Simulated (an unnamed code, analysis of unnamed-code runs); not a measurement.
# Local vibrational mode of the Na-H pair in ZnO (HSE06)

How near does this set-up come to the measured local vibrational mode? Subject: Na-H pair in ZnO. Set-up: HSE06, 72-site cell, PBE lattice, 420 eV, k: the zone centre alone, relaxed with the hybrid. The model is a cell of 72 host atoms with Na put on another atom's site and H put in between. The frequencies come from force constants among the defect atom and its neighbours, with the masses of the isotopes named. Exact exchange opens the gap, stiffens bonds and lessens the self-interaction error, at many times the cost.

Measured beforehand: O-H stretch, 1H: 3304 cm⁻¹ at 9 K, by FTIR absorption (“Critical increase in Na-doping facilitates acceptor band movements that yields ~180 meV shallow hole conduction in ZnO bulk crystals”, 2017, pmc:5341155). The runs below try to reproduce this.

Main program and level: unnamed code; plane-wave PAW DFT, HSE06; relaxation of all atoms of a defect supercell.

**1. The starting structure**

The cell holds 73 atoms: 35 Zn, 36 O, 1 Na and 1 H. Its edges and angles: a = 9.839 Å, b = 9.839 Å, c = 10.587 Å, α = 90.0°, β = 90.0°, γ = 120.0°. It derives from ZnO (space group P6_3mc). Nearest the centre at fractional (0.556, 0.444, 0.642): O39 at 0.50 Å, H73 at 1.51 Å, Na38 at 1.51 Å, Zn61 at 2.21 Å, Zn29 at 2.21 Å, Zn37 at 2.21 Å, O60 at 2.86 Å, O28 at 2.86 Å.

The host's primitive cell comes from a first run (plane-wave PAW DFT, PBE; relaxation of the host's cell and atoms): vectors of 3.280, 3.280 and 5.293 Å. That is 12.33 Å³ an atom, 3.6 % over the diffraction cell's volume. The supercell is built on it.

**2. Relaxation, charge 0**

Every later number rests on the structure around the defect, so the atoms are relaxed at the host's lattice first.

Input file relax/input.yaml:

```yaml
relax:
  f_tol: 0.01
  max_steps: 80
  random_displacement: { amplitude: 0.02, seed: 610 }
crystal:
  lattice:
    - [9.83855992, 0.0, 0.0]
    - [-4.91927996, 8.52044283, 0.0]
    - [0.0, 0.0, 10.58650209]
  atoms:
    - { symbol: Zn, position: [0.111111111, 0.222222222, 0.249983552] }
    - { symbol: Zn, position: [0.222222222, 0.111111111, -1.6448e-05] }
    - { symbol: O, position: [0.222222222, 0.111111111, 0.189521448] }
    - { symbol: O, position: [0.111111111, 0.222222222, 0.439521448] }
    - { symbol: Zn, position: [0.111111111, 0.222222222, 0.749983552] }
    - { symbol: Zn, position: [0.222222222, 0.111111111, 0.499983552] }
    - { symbol: O, position: [0.222222222, 0.111111111, 0.689521448] }
    - { symbol: O, position: [0.111111111, 0.222222222, 0.939521448] }
    - { symbol: Zn, position: [0.111111111, 0.555555556, 0.249983552] }
    - { symbol: Zn, position: [0.222222222, 0.444444444, -1.6448e-05] }
    - { symbol: O, position: [0.222222222, 0.444444444, 0.189521448] }
    - { symbol: O, position: [0.111111111, 0.555555556, 0.439521448] }
    - { symbol: Zn, position: [0.111111111, 0.555555556, 0.749983552] }
    - { symbol: Zn, position: [0.222222222, 0.444444444, 0.499983552] }
    - { symbol: O, position: [0.222222222, 0.444444444, 0.689521448] }
    - { symbol: O, position: [0.111111111, 0.555555556, 0.939521448] }
    - { symbol: Zn, position: [0.111111111, 0.888888889, 0.249983552] }
    - { symbol: Zn, position: [0.222222222, 0.777777778, -1.6448e-05] }
    - { symbol: O, position: [0.222222222, 0.777777778, 0.189521448] }
    - { symbol: O, position: [0.111111111, 0.888888889, 0.439521448] }
    - { symbol: Zn, position: [0.111111111, 0.888888889, 0.749983552] }
    - { symbol: Zn, position: [0.222222222, 0.777777778, 0.499983552] }
    - { symbol: O, position: [0.222222222, 0.777777778, 0.689521448] }
    - { symbol: O, position: [0.111111111, 0.888888889, 0.939521448] }
    - { symbol: Zn, position: [0.444444444, 0.222222222, 0.249983552] }
    - { symbol: Zn, position: [0.555555556, 0.111111111, -1.6448e-05] }
    - { symbol: O, position: [0.555555556, 0.111111111, 0.189521448] }
    - { symbol: O, position: [0.444444444, 0.222222222, 0.439521448] }
    - { symbol: Zn, position: [0.444444444, 0.222222222, 0.749983552] }
    - { symbol: Zn, position: [0.555555556, 0.111111111, 0.499983552] }
    - { symbol: O, position: [0.555555556, 0.111111111, 0.689521448] }
    - { symbol: O, position: [0.444444444, 0.222222222, 0.939521448] }
    - { symbol: Zn, position: [0.444444444, 0.555555556, 0.249983552] }
    - { symbol: Zn, position: [0.555555556, 0.444444444, -1.6448e-05] }
    - { symbol: O, position: [0.555555556, 0.444444444, 0.189521448] }
    - { symbol: O, position: [0.444444444, 0.555555556, 0.439521448] }
    - { symbol: Zn, position: [0.444444444, 0.555555556, 0.749983552] }
    - { symbol: Na, position: [0.555555556, 0.444444444, 0.499983552] }
    - { symbol: O, position: [0.555555556, 0.444444444, 0.689521448] }
    - { symbol: O, position: [0.444444444, 0.555555556, 0.939521448] }
    - { symbol: Zn, position: [0.444444444, 0.888888889, 0.249983552] }
    - { symbol: Zn, position: [0.555555556, 0.777777778, -1.6448e-05] }
    - { symbol: O, position: [0.555555556, 0.777777778, 0.189521448] }
    - { symbol: O, position: [0.444444444, 0.888888889, 0.439521448] }
    - { symbol: Zn, position: [0.444444444, 0.888888889, 0.749983552] }
    - { symbol: Zn, position: [0.555555556, 0.777777778, 0.499983552] }
    - { symbol: O, position: [0.555555556, 0.777777778, 0.689521448] }
    - { symbol: O, position: [0.444444444, 0.888888889, 0.939521448] }
    - { symbol: Zn, position: [0.777777778, 0.222222222, 0.249983552] }
    - { symbol: Zn, position: [0.888888889, 0.111111111, -1.6448e-05] }
    - { symbol: O, position: [0.888888889, 0.111111111, 0.189521448] }
    - { symbol: O, position: [0.777777778, 0.222222222, 0.439521448] }
    - { symbol: Zn, position: [0.777777778, 0.222222222, 0.749983552] }
    - { symbol: Zn, position: [0.888888889, 0.111111111, 0.499983552] }
    - { symbol: O, position: [0.888888889, 0.111111111, 0.689521448] }
    - { symbol: O, position: [0.777777778, 0.222222222, 0.939521448] }
    - { symbol: Zn, position: [0.777777778, 0.555555556, 0.249983552] }
    - { symbol: Zn, position: [0.888888889, 0.444444444, -1.6448e-05] }
    - { symbol: O, position: [0.888888889, 0.444444444, 0.189521448] }
    - { symbol: O, position: [0.777777778, 0.555555556, 0.439521448] }
    - { symbol: Zn, position: [0.777777778, 0.555555556, 0.749983552] }
    - { symbol: Zn, position: [0.888888889, 0.444444444, 0.499983552] }
    - { symbol: O, position: [0.888888889, 0.444444444, 0.689521448] }
    - { symbol: O, position: [0.777777778, 0.555555556, 0.939521448] }
    - { symbol: Zn, position: [0.777777778, 0.888888889, 0.249983552] }
    - { symbol: Zn, position: [0.888888889, 0.777777778, -1.6448e-05] }
    - { symbol: O, position: [0.888888889, 0.777777778, 0.189521448] }
    - { symbol: O, position: [0.777777778, 0.888888889, 0.439521448] }
    - { symbol: Zn, position: [0.777777778, 0.888888889, 0.749983552] }
    - { symbol: Zn, position: [0.888888889, 0.777777778, 0.499983552] }
    - { symbol: O, position: [0.888888889, 0.777777778, 0.689521448] }
    - { symbol: O, position: [0.777777778, 0.888888889, 0.939521448] }
    - { symbol: H, position: [0.555555999, 0.444444001, 0.784609448] }
basis:
  ecutwfc: 420
  xc_grid: 2
hamiltonian:
  xc: hse06
kpoints:
  mp_grid: { grid: [1, 1, 1] }
scf:
  occupations: { method: fermi_dirac, width: 0.01 }
  max_iter: 120
output:
  forces: true
checkpoint:
  write: "../relax.run"
  compress: false
  write_wavefunctions: true
  write_every: 100000
```

Command:

```console
$ dft run input.yaml --threads 4 --pin off --max-ram 7536MiB --backend cpu --events-out ev --progress --plain --runs-dir out
```

Numbers of over 12 decimals in the logs are rounded to 6 here.

The log of the run:

```text
[... repeated set-up lines and file paths are left out, and long positions are rounded to six places ...]
exact exchange: scf.exx.singularity resolves to wigner_seitz, which cuts the screened interaction at the faces of the exchange supercell's Wigner-Seitz cell, so that each pair interacts once, at the shortest of its separations (the periodic images that this [...]
Engine: dft, aarch64-unknown-linux-gnu
Pseudopotentials: kind: paw
Pseudopotential: Zn, paw, valence charge 12, recommended cutoff 420 eV (normal), Zn.paw
Pseudopotential: O, paw, valence charge 6, recommended cutoff 420 eV (normal), O.paw
Pseudopotential: Na, paw, valence charge 9, recommended cutoff 420 eV (normal), Na.paw
Pseudopotential: H, paw, valence charge 1, recommended cutoff 420 eV (normal), H.paw
Functional definition: HSE06
  parameter a = 0.25
  parameter omega = 0.11/bohr
  exchange = pbe_x - a*pbe_x_sr(omega) + a*exact_x_sr(omega)
  correlation = pbe_c
Crystal: 73 atoms, lattice volume = 887.455 Å³
Basis set: ecut = 420 eV, 17351 PW (Γ), exchange–correlation on 144×144×144 points (8 copies of the dense FFT grid, shifted against one another)
Bands: 396, of which v1, the nominal top of the filled ones, is band 323 counted from 1 (322 counted from 0)
Symmetry: 1 space group operations
k-points: 1
Non-local potential: Zn, projectors of the file, l = 0: 2, l = 1: 2, l = 2: 3, l = 3: 1
Non-local potential: O, projectors of the file, l = 0: 2, l = 1: 2, l = 2: 1
Non-local potential: Na, projectors of the file, l = 0: 3, l = 1: 2, l = 2: 1
Non-local potential: H, projectors of the file, l = 0: 2, l = 1: 1
PAW form: soft (Blöchl's): semilocal exchange-correlation on the pseudo side does not see the compensation charge
PAW frozen core: Zn, regenerated for the run's functional, and the local potential with it (the file was generated under x = pbe(κ = 0.804, μ = 0.219515), c = pbe(β = 0.066725))
PAW frozen core: O, regenerated for the run's functional, and the local potential with it (the file was generated under x = pbe(κ = 0.804, μ = 0.219515), c = pbe(β = 0.066725))
PAW frozen core: Na, regenerated for the run's functional, and the local potential with it (the file was generated under x = pbe(κ = 0.804, μ = 0.219515), c = pbe(β = 0.066725))
PAW one-centre angular grid: Zn, 590 points (default); XC on 64 Gauss nodes
PAW one-centre angular grid: O, 110 points (default); XC on 96 Gauss nodes
PAW one-centre angular grid: Na, 110 points (default); XC on 96 Gauss nodes
PAW one-centre angular grid: H, 110 points (default); XC on 64 Gauss nodes
Initial density: superposition of atomic densities (neutral atoms: chi_scale 0, normalization atom), corrected by the library's trained network
Initial wavefunctions: pseudopotential atomic-orbital guess
Functional: x = pbe(κ = 0.804, μ = 0.219515), c = pbe(β = 0.066725), warm-up for x = pbe(κ = 0.804, μ = 0.219515) + 0.25 (exact − pbe) at short range (hse, ω = 0.207870 Å⁻¹), c = pbe(β = 0.066725); [...]
SCF iter   1: F=—  HF=-138105.742658 eV  |F-HF|=—  |Δ(HF+E_count)|=         —  Δρ=4.04e-3  dr2=1.08e-1  ethr=1.77e-3  ⟨swp⟩=9.0  Hψ=1851  notcnv=0
preconditioner: auto → none  [insulator: Δε(μ)=0.530 eV  Ē_g=12.571 eV  σ=0.010 eV  W_gap=1.00  n_scr=242 (ndim 8)  ℏωp=31.6 eV  f_vac=0.045  D(μ)=0.00/eV (n_scr^D=0)]
SCF iter   2: F=—  HF=-138105.724545 eV  |F-HF|=—  |Δ(HF+E_count)|=   1.81e-2  Δρ=2.36e-3  dr2=3.46e-2  ethr=1.67e-5  ⟨swp⟩=6.0  Hψ=1310  notcnv=0
SCF iter   3: F=—  HF=-138105.715665 eV  |F-HF|=—  |Δ(HF+E_count)|=   8.88e-3  Δρ=7.95e-4  dr2=3.56e-3  ethr=5.35e-6  ⟨swp⟩=5.0  Hψ=1122  notcnv=0
SCF iter   4: F=—  HF=-138105.716748 eV  |F-HF|=—  |Δ(HF+E_count)|=   1.08e-3  Δρ=5.17e-4  dr2=1.90e-3  ethr=5.50e-7  ⟨swp⟩=5.0  Hψ=1030  notcnv=0
iter 5 solved again at ethr=1.27e-8 eV; its pass at ethr=2.93e-7 eV (dr2=8.17e-5 eV) is discarded
SCF iter   5: F=—  HF=-138105.717107 eV  |F-HF|=—  |Δ(HF+E_count)|=   3.59e-4  Δρ=1.00e-4  dr2=7.83e-5  ethr=1.27e-8  ⟨swp⟩=3.0  Hψ=1701  notcnv=0
SCF iter   6: F=—  HF=-138105.717119 eV  |F-HF|=—  |Δ(HF+E_count)|=   1.26e-5  Δρ=4.61e-5  dr2=1.26e-5  ethr=1.21e-8  ⟨swp⟩=4.0  Hψ=782  notcnv=0
SCF iter   7: F=—  HF=-138105.717124 eV  |F-HF|=—  |Δ(HF+E_count)|=   5.09e-6  Δρ=1.99e-5  dr2=2.64e-6  ethr=1.95e-9  ⟨swp⟩=3.0  Hψ=948  notcnv=0
SCF iter   8: F=—  HF=-138105.717125 eV  |F-HF|=—  |Δ(HF+E_count)|=   4.97e-7  Δρ=6.07e-6  dr2=1.83e-7  ethr=4.09e-10  ⟨swp⟩=4.0  Hψ=947  notcnv=0
SCF iter   9: F=-138105.717125 eV  HF=-138105.717125 eV  |F-HF|=5.85e-8  |Δ(HF+E_count)|=   1.69e-7  Δρ=3.09e-6  dr2=4.27e-8  ethr=2.83e-11  ⟨swp⟩=3.0  Hψ=881  notcnv=0
SCF 1 converged in 9 iterations: F = -138105.717125 eV  dr2 = 4.27e-8
  greatest PAW one-centre occupation: 1.001 electrons in one spin orbital (limit 2), on the Na atom at site 37 (counted from 0), in its partial waves of l = 1
Initial density: handed on by an earlier stage of this run
Initial wavefunctions: those handed on with the density
Functional: x = pbe(κ = 0.804, μ = 0.219515) + 0.25 (exact − pbe) at short range (hse, ω = 0.207870 Å⁻¹), c = pbe(β = 0.066725); HSE06 as pw.x's `hse` composes it (authors' and Libxc's form: `xc: wpbeh`)
[...]
hybrid outer 1: dexx = +4.275e-1 eV, tail = 1.20e-3 eV
SCF iter   1: F=—  HF=-138100.661397 eV  |F-HF|=—  |Δ(HF+E_count)|=         —  Δρ=1.36e-4  dr2=1.63e-4  ethr=9.27e-7  ⟨swp⟩=8.0  Hψ=903  notcnv=0
SCF iter   2: F=—  HF=-138100.661391 eV  |F-HF|=—  |Δ(HF+E_count)|=   5.79e-6  Δρ=6.62e-5  dr2=2.32e-5  ethr=2.42e-8  ⟨swp⟩=4.0  Hψ=1223  notcnv=0
SCF iter   3: F=—  HF=-138100.661389 eV  |F-HF|=—  |Δ(HF+E_count)|=   2.23e-6  Δρ=1.56e-5  dr2=3.52e-6  ethr=2.56e-9  ⟨swp⟩=3.0  Hψ=725  notcnv=0
SCF iter   4: F=—  HF=-138100.661413 eV  |F-HF|=—  |Δ(HF+E_count)|=   2.42e-5  Δρ=1.68e-5  dr2=2.49e-6  ethr=1.41e-10  ⟨swp⟩=4.0  Hψ=1324  notcnv=0
SCF iter   5: F=—  HF=-138100.661412 eV  |F-HF|=—  |Δ(HF+E_count)|=   6.29e-7  Δρ=5.02e-6  dr2=1.81e-7  ethr=1.41e-10  ⟨swp⟩=4.0  Hψ=895  notcnv=0
SCF iter   6: F=-138100.661412 eV  HF=-138100.661412 eV  |F-HF|=2.44e-9  |Δ(HF+E_count)|=   2.31e-8  Δρ=1.96e-6  dr2=6.03e-8  ethr=1.91e-11  ⟨swp⟩=4.0  Hψ=988  notcnv=0
SCF 3 converged in 6 iterations: F = -138100.661412 eV  dr2 = 6.03e-8
  Residual-converged pass: ⟨swp⟩=3.0  Hψ=722  notcnv=0  max |occ|·‖R‖ = 5.1e-6 eV (tolerance 5.4e-6 eV)  dr2=6.06e-8  dr2_onsite=1.57e-9  max |Δocc| = 0.0e0
hybrid outer 2: dexx = +2.288e-5 eV, tail = 3.22e-7 eV, Δε = 6.53e-3 eV (about 1.39e-4 eV left of the loop's levels), ΔF = 8.72e-3 eV/Å (tail 1.59e-3)
relax step   1: F+E_penalty+E_count = -138100.66141001 eV  Δ(F+E_penalty+E_count) = +0.000e0 eV  max|allowed force component| = 3.721e0 eV/Å  Δτ_max = 0.0000 Å  (22 SCF iters, accepted)
[...]
relax step   2: F+E_penalty+E_count = -138102.13111606 eV  Δ(F+E_penalty+E_count) = -1.470e0 eV  max|allowed force component| = 2.341e0 eV/Å  Δτ_max = 0.1493 Å  (13 SCF iters, dr2 threshold 1.00e-4 eV, accepted)
relax step   3: F+E_penalty+E_count = -138102.39636506 eV  Δ(F+E_penalty+E_count) = -2.652e-1 eV  max|allowed force component| = 7.764e0 eV/Å  Δτ_max = 0.1931 Å  (12 SCF iters, dr2 threshold 1.00e-4 eV, accepted)
relax step   4: F+E_penalty+E_count = -138102.81808645 eV  Δ(F+E_penalty+E_count) = -4.217e-1 eV  max|allowed force component| = 5.709e-1 eV/Å  Δτ_max = 0.1713 Å  (11 SCF iters, dr2 threshold 1.00e-4 eV, accepted)
relax step   5: F+E_penalty+E_count = -138102.83147614 eV  Δ(F+E_penalty+E_count) = -1.339e-2 eV  max|allowed force component| = 6.997e-2 eV/Å  Δτ_max = 0.0475 Å  (9 SCF iters, dr2 threshold 2.04e-5 eV, accepted)
relax step   6: F+E_penalty+E_count = -138102.83316568 eV  Δ(F+E_penalty+E_count) = -1.690e-3 eV  max|allowed force component| = 1.746e-2 eV/Å  Δτ_max = 0.0069 Å  (16 SCF iters, dr2 threshold 3.06e-7 eV, accepted)
[...]
relax step   7: F+E_penalty+E_count = -138102.83345343 eV  Δ(F+E_penalty+E_count) = -2.878e-4 eV  max|allowed force component| = 1.648e-3 eV/Å  Δτ_max = 0.0027 Å  (18 SCF iters, accepted)
hybrid SCF converged: 3 outer / 18 inner (+0 warm-up), last move |dexx| = 1.57e-9 eV, tail = 1.85e-10 eV
Stability not checked: this state was not tested for a lower state beside it, because the functional holds exact exchange (a hybrid, or Hartree-Fock), whose exchange loop this test does not read (fock_operator; see scf.lower_state_search)
Free energy (F): -138102.833453 eV
Harris-Foulkes:  -138102.833453 eV  (|F-HF|=5.82e-11)
Internal energy: -138102.833453 eV  (E = F + TS)
E sigma→0 (E₀):  -138102.833453 eV
Fermi energy:    6.731749 eV
--- Per-component energies (eV) ---
  E_band       = -640.064127
  E_kinetic    = 11025.357930
  E_local      = -73272.055207  (includes V_loc(G=0)·N_el)
  E_nonlocal   = 23643.778638
  E_hartree    = 30217.386800
  E_xc         = -5936.093376
  E_vxc        = -4151.158588  (∫ρ·V_xc dr)
  E_exx        = -2210.265318  (= α·E_x^exact, valence–valence)
  E_paw        = -69523.784045  (= ΣΔE_a)
  E_vpaw       = -13900.303509  (= ΣTr[D̂ρ^β])
  E_aug_tail   = 0.073640  (compensation charges beyond the density's cutoff)
  E_ewald      = -52068.662186
  E_core_change = 21.429669  (= ΣΔE_core)
  E_smearing   = -0.000000  (= −TS)
  E_closure    = 0.000001  (closes the sum)
  Σ components = -138102.833453   (vs F -138102.833453, Δ=0.00e0)
--- Forces (eV/Å), atoms counted from 1 ---
  atom   1  Zn     0.00044267     0.00046797     0.00042757
  atom   2  Zn     0.00043645     0.00055021    -0.00035620
  [... 25 atoms left out ...]
  atom  28  O     -0.00014906     0.00023123    -0.00004927
  atom  29  Zn     0.00011030    -0.00105430    -0.00090861
  [... 1 atom left out ...]
  atom  31  O     -0.00007032    -0.00004203     0.00040709
  [... 4 atoms left out ...]
  atom  36  O      0.00025960     0.00012542    -0.00005945
  atom  37  Zn    -0.00004485    -0.00013278    -0.00099120
  atom  38  Na     0.00019856     0.00022500     0.00116425
  atom  39  O      0.00010152     0.00025326     0.00078327
  [... 20 atoms left out ...]
  atom  60  O      0.00019573     0.00005497    -0.00010976
  atom  61  Zn    -0.00040599    -0.00010367    -0.00108147
  [... 11 atoms left out ...]
  atom  73  H     -0.00000103    -0.00025665    -0.00165351
  max |Σ_I F_I| component: 4.26e-4 eV/Å
--- Band table (eV) ---
  k-point 0: bands = ["-47.1866", "-17.4484", "-17.4028", "-17.4027", [... 352 left out ...] "15.0807", "15.0809", "15.1479", "15.1520"]
  guard bands above this table: 36 of the run's 396 bands. The solve was not asked for them (output.publish_guard_bands: true or output.eigenvalues: true publishes all)
--- Relaxed structure (7 steps of the walk, 7 accepted, 0 SCFs on fresh bases) ---
  F+E_penalty+E_count = -138102.83345343 eV   max|allowed force component| = 1.648e-3 eV/Å
  atoms:
    - { symbol: Zn, position: [0.110737, 0.221992, 0.249222] }
    - { symbol: Zn, position: [0.220662, 0.110621, 0.000179] }
    [... 25 atoms left out ...]
    - { symbol: O, position: [0.433957, 0.201683, 0.435760] }
    - { symbol: Zn, position: [0.431999, 0.197787, 0.752278] }
    [... 1 atom left out ...]
    - { symbol: O, position: [0.556419, 0.109854, 0.688140] }
    [... 4 atoms left out ...]
    - { symbol: O, position: [0.433939, 0.565521, 0.435758] }
    - { symbol: Zn, position: [0.431942, 0.567541, 0.752262] }
    - { symbol: Na, position: [0.555226, 0.444247, 0.503299] }
    - { symbol: O, position: [0.555260, 0.444289, 0.723506] }
    [... 20 atoms left out ...]
    - { symbol: O, position: [0.797792, 0.565520, 0.435767] }
    - { symbol: Zn, position: [0.801853, 0.567551, 0.752255] }
    [... 11 atoms left out ...]
    - { symbol: H, position: [0.555360, 0.444438, 0.814616] }
```

Elapsed: 32 min, on 4 threads of Arm Neoverse N1, shared host; peak memory 3.1 GiB; 2 h of CPU time.

(Continued in part 2 of 2.)

[Logs are printed without paths, hosts, clocks, repeated set-up lines and the standing remarks that a program may print on its own settings, such as how far it seeks lower states.]

[Hosts, paths, dates, database ids (printed as entryN), source tags and the programs' standing remarks are cut or masked in the printed files.]

[For some hosts the program warned that the k-mesh of the response run may be too coarse for force constants and the static dielectric constant; such warnings are not shown here.]
